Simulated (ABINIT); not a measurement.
# Quasiparticle gap of KBr (Pm-3m) in ABINIT, part 3 of 3

How does a plane-wave GW calculation on KBr (Pm-3m) run from the first input to the gap?

ABINIT 10.8.3; LDA and many-body steps on it, plane waves. Known limits of the many-body steps: not at the basis limit; no spin-orbit coupling; coarse k mesh.

So far. Step 4 (Empty states on the mesh, 2×2×2 mesh, 39 bands): On this mesh the gap is 3.473 eV. Step 5 (Screening, 2×2×2 mesh, 35 bands, screening to 87.1 eV): Local fields lower ε∞ by 15 %. On a Γ-centred mesh this coarse the value itself is usually too large, while a short band sum pulls it down.

### Step 6. Self-energy, 2×2×2 mesh, 35 bands, screening to 87.1 eV

The self-energy is evaluated for the states that the input lists, and the levels follow from it, in one-shot runs by the linearised quasiparticle equation.

This step: G0W0 on LDA, plane waves, norm-conserving pseudopotentials.

run.abi reads:

```
acell 3*1.0 Angstrom
rprim 
  4.043499000000 0.000000000000 0.000000000000
  0.000000000000 4.043499000000 0.000000000000
  0.000000000000 0.000000000000 4.043499000000
ntypat 2
znucl 19 35
natom 2
typat 1 2
xred 
  0.000000000000 0.000000000000 0.000000000000
  0.500000000000 0.500000000000 0.500000000000
pp_dirpath "pseudos"
pseudos "K.upf, Br.upf"
ecut 32
ngkpt 2 2 2
nshiftk 1
shiftk 0 0 0
kptopt 1
chksymbreak 0
istwfk *1
occopt 1
irdwfk 1
optdriver 4
nband 35
gwcalctyp 0
ecutsigx 32
symsigma 1
nkptgw 2
kptgw 
  0.5000000000 0.5000000000 0.0000000000
  0.0000000000 0.0000000000 0.0000000000
bdgw 
  6 10
  6 11
ecuteps 3.2
irdscr 1
ppmodel 1
indata_prefix "in"
outdata_prefix "out"
tmpdata_prefix "tmp"
```

Launch:

```console
$ OMP_NUM_THREADS=1 mpirun -n 4 abinit run.abi > log
```

Numbers of over 12 decimals in the logs are rounded to 6 here.

The program printed:

```text
.Version 10.8.3 of ABINIT. v10.8.2 released Aug 2026.

 Symmetries : space group Pm -3 m (#221); Bravais cP (primitive cubic)
[... echo of the input left out ...]
== DATASET  1 ==================================================================
-   mpi_nproc: 4, omp_nthreads: 1 (-1 if OMP is not activated)

--- !DatasetInfo
iteration_state: {dtset: 1, }
dimensions: {natom: 2, nkpt: 4, mband: 35, nsppol: 1, nspinor: 1, nspden: 1, mpw: 3900, }
cutoff_energies: {ecut:  32.0, pawecutdg:  -1.0, }
electrons: {nelect:   1.60000000E+01, charge:   0.00000000E+00, occopt:   1.00000000E+00, tsmear:   1.00000000E-02, }

 SIGMA: Calculation of the GW corrections

 Based on a program developped by R.W. Godby, V. Olevano, G. Onida, and L. Reining.
 Incorporated in ABINIT by V. Olevano, G.-M. Rignanese, and M. Torrent.
.Using double precision arithmetic ; gwpc =  8

[... cell and pseudopotentials left out ...]
--------------------------------------------------------------------------------

 ==== K-mesh for the wavefunctions ====
 Number of points in the irreducible wedge :     4
[... list of points left out ...]
 Together with 48 symmetry operations and time-reversal symmetry
 yields     8 points in the full Brillouin Zone.

 ==== Q-mesh for screening function ====
 Number of points in the irreducible wedge :     4
[... list of points left out ...]
 Together with 48 symmetry operations and time-reversal symmetry
 yields     8 points in the full Brillouin Zone.

 vcoul_init : cutoff-mode = AUXILIARY_FUNCTION
 q-points for optical limit:   1
     1)      0.000010    0.000020    0.000030
 setmesh: FFT mesh size selected  =    40x   40x   40
          total number of points  =        64000

 Number of electrons calculated from density =   16.0000; Expected =   16.0000
 average of density, n =  0.035863
 r_s =    1.8811
 omega_plasma =   18.2676 [eV]

 === KS Band Gaps ===
  >>>> For spin  1
   Minimum direct gap =   3.7415 [eV], located at k-point      :   0.0000  0.0000  0.0000
   Fundamental gap    =   3.4734 [eV], Top of valence bands at :   0.5000  0.5000  0.0000
                                       Bottom of conduction at :   0.0000  0.0000  0.0000
 SIGMA fundamental parameters:
 PLASMON POLE MODEL  1
 number of plane-waves for SigmaX                 3887
 number of plane-waves for SigmaC and W            123
 number of plane-waves for wavefunctions          3887
 number of bands                                    35
 number of independent spin polarizations            1
 number of spinorial components                      1
 number of k-points in IBZ                           4
 number of q-points in IBZ                           4
 number of symmetry operations                      48
 number of k-points in BZ                            8
 number of q-points in BZ                            8
 number of frequencies for dSigma/dE                 9
 frequency step for dSigma/dE [eV]                0.25
 number of omega for Sigma on real axis              0
 max omega for Sigma on real axis  [eV]           0.00
 zcut for avoiding poles [eV]                     0.10

 EPSILON^-1 parameters (SCR file):
 dimension of the eps^-1 matrix on file            123
 dimension of the eps^-1 matrix used               123
 number of plane-waves for wavefunctions          3887
 number of bands                                    35
 number of q-points in IBZ                           4
 number of frequencies                               2
 number of real frequencies                          1
 number of imag frequencies                          1

 matrix elements of self-energy operator (all in [eV])

 Perturbative Calculation

--- !SelfEnergy_ee
iteration_state: {dtset: 1, }
kpoint     : [   0.500,    0.500,    0.000, ]
spin       : 1
KS_gap     :    4.912
QP_gap     :    7.278
Delta_QP_KS:    2.366
data: !SigmaeeData |
     Band     E0 <VxcDFT>   SigX SigC(E0)      Z dSigC/dE  Sig(E)    E-E0       E
        6  -0.485 -11.786 -15.596   2.559   0.790  -0.266 -12.774  -0.988  -1.473
        7  -0.485 -11.786 -15.596   2.559   0.790  -0.266 -12.774  -0.988  -1.473
        8   0.934 -12.877 -16.623   2.710   0.812  -0.231 -13.718  -0.841   0.093
        9   5.846  -7.855  -3.158  -2.902   0.849  -0.177  -6.330   1.525   7.371
       10   7.173  -9.021  -3.831  -2.882   0.844  -0.185  -7.073   1.948   9.121

--- !SelfEnergy_ee
iteration_state: {dtset: 1, }
kpoint     : [   0.000,    0.000,    0.000, ]
spin       : 1
KS_gap     :    3.741
QP_gap     :    5.995
Delta_QP_KS:    2.253
data: !SigmaeeData |
     Band     E0 <VxcDFT>   SigX SigC(E0)      Z dSigC/dE  Sig(E)    E-E0       E
        6   0.666 -12.659 -16.413   2.677   0.812  -0.232 -13.534  -0.875  -0.209
        7   0.666 -12.659 -16.413   2.677   0.812  -0.232 -13.534  -0.875  -0.209
        8   0.666 -12.659 -16.413   2.677   0.812  -0.232 -13.534  -0.875  -0.209
        9   4.407  -7.880  -3.262  -2.992   0.848  -0.180  -6.502   1.379   5.786
       10   6.528  -8.328  -3.363  -2.848   0.849  -0.178  -6.532   1.796   8.324
       11   6.528  -8.328  -3.363  -2.848   0.849  -0.178  -6.532   1.796   8.324

== END DATASET(S) ==============================================================
================================================================================

 -outvars: echo values of variables after computation  --------
           etotal      0.0000000000E+00
            nband          35
             nkpt           4
          spgroup         221
 [... the other variables as echoed above ...]

 Calculation completed.
```

The job ended after 3 s (4 MPI ranks of Arm Neoverse V1, shared host; peak memory 0.13 GiB).

This step gave:

```yaml
g0w0_gap_on_the_points_computed: 5.693 eV
starting_gap_on_the_mesh: 3.473 eV
k_of_the_valence_top: 0.5, 0.5, 0
k_of_the_conduction_bottom: 0, 0, 0
z_at_the_valence_top: 0.812
z_at_the_conduction_bottom: 0.848
least_direct_g0w0_gap_on_the_computed_points: 5.995 eV
```

The gap on the mesh goes from 3.47 eV to 5.69 eV, a correction of +2.22 eV.

Limits: finite bands, cutoff and mesh; no spin-orbit coupling; coarse k mesh. v1 is the top filled band, c1 the lowest empty one. The levels before and after the correction (eV, zero at the valence-band top of each column):

```csv
,conduction bottom,valence top
Kohn-Sham,3.47,0.00
G0W0,5.69,0.00
```

```csv
,level,energy (eV)
Kohn-Sham,(0.5 0.5 0) v3-v2,-1.420
Kohn-Sham,(0.5 0.5 0) v1,0.000
Kohn-Sham,(0.5 0.5 0) c1,4.912
Kohn-Sham,(0.5 0.5 0) c2,6.239
Kohn-Sham,Γ v3-v1,-0.268
Kohn-Sham,Γ c1,3.473
Kohn-Sham,Γ c2-c3,5.593
G0W0,(0.5 0.5 0) v3-v2,-1.566
G0W0,(0.5 0.5 0) v1,0.000
G0W0,(0.5 0.5 0) c1,7.278
G0W0,(0.5 0.5 0) c2,9.028
G0W0,Γ v3-v1,-0.302
G0W0,Γ c1,5.693
G0W0,Γ c2-c3,8.231
```

### Step 7. Where the time went

Times are wall times on 4 MPI ranks of Arm Neoverse V1, shared host, good to a factor of about two.

```csv
step,time,share,memory (GiB)
ground state,9.2 s,25 %,0.29
bands along the symmetry lines,17 s,46 %,0.29
empty states on the mesh,5.2 s,14 %,0.25
screening,2.8 s,8 %,0.1
self-energy,3 s,8 %,0.13
```

### Step 8. What came out

- LDA gap: 3.47 eV, indirect
- G0W0 gap on the mesh: 5.69 eV
- GW settings: 2×2×2 mesh, 35 bands, screening to 87.1 eV, Godby-Needs plasmon pole
- known limits: not at the basis limit; no spin-orbit coupling; coarse k mesh

What this shows: G0W0 moves the gap on the mesh from 3.47 eV to 5.69 eV (+2.22 eV), with Z of 0.81 and 0.85 at the edges. Local fields lower the RPA ε∞ on this mesh from 4.41 to 3.76; a Γ-centred mesh this coarse tends to raise both, most where the direct gap is narrow, while a short band sum lowers them. Only 2 of the mesh's irreducible points were corrected, so a valley elsewhere could overtake. The dearest step here is «bands along the symmetry lines». Bands and cutoff are finite, so the gap is not at the basis limit. The miss can reach some tenths of an eV and take either sign; the mesh is an error of its own. In the G0W0 run levels were corrected at 2 k points alone, so a gap called «on the mesh» is the least over those, and an edge elsewhere would be missed. The 2×2×2 mesh is coarse for this cell, which bears on the long-range parts of exchange and screening. The many-body steps are scalar-relativistic: spin-orbit coupling is not in them.

[Paths, hosts, dates, memory and timing lines, banners, echoed tables and standing remarks are left out of the program output.]

[Logs are printed without paths, hosts, clocks, repeated set-up lines and the standing remarks that a program may print on its own settings, such as how far it seeks lower states.]

[Runs of the session that timed out or met a known fault of the program may be left out.]

[Hosts, paths, dates, database ids (printed as entryN), source tags and the programs' standing remarks are cut or masked in the printed files.]

[G0W0 gaps are taken among the corrected bands and points alone; a level outside them can change the order at an edge.]

[Where the unnamed code stands beside ABINIT at settings called matched, ABINIT's density can come from a denser mesh and the files from another edition; pairs whose starting gaps differed by over 0.03 eV were left out, so agreement reads better than it is.]
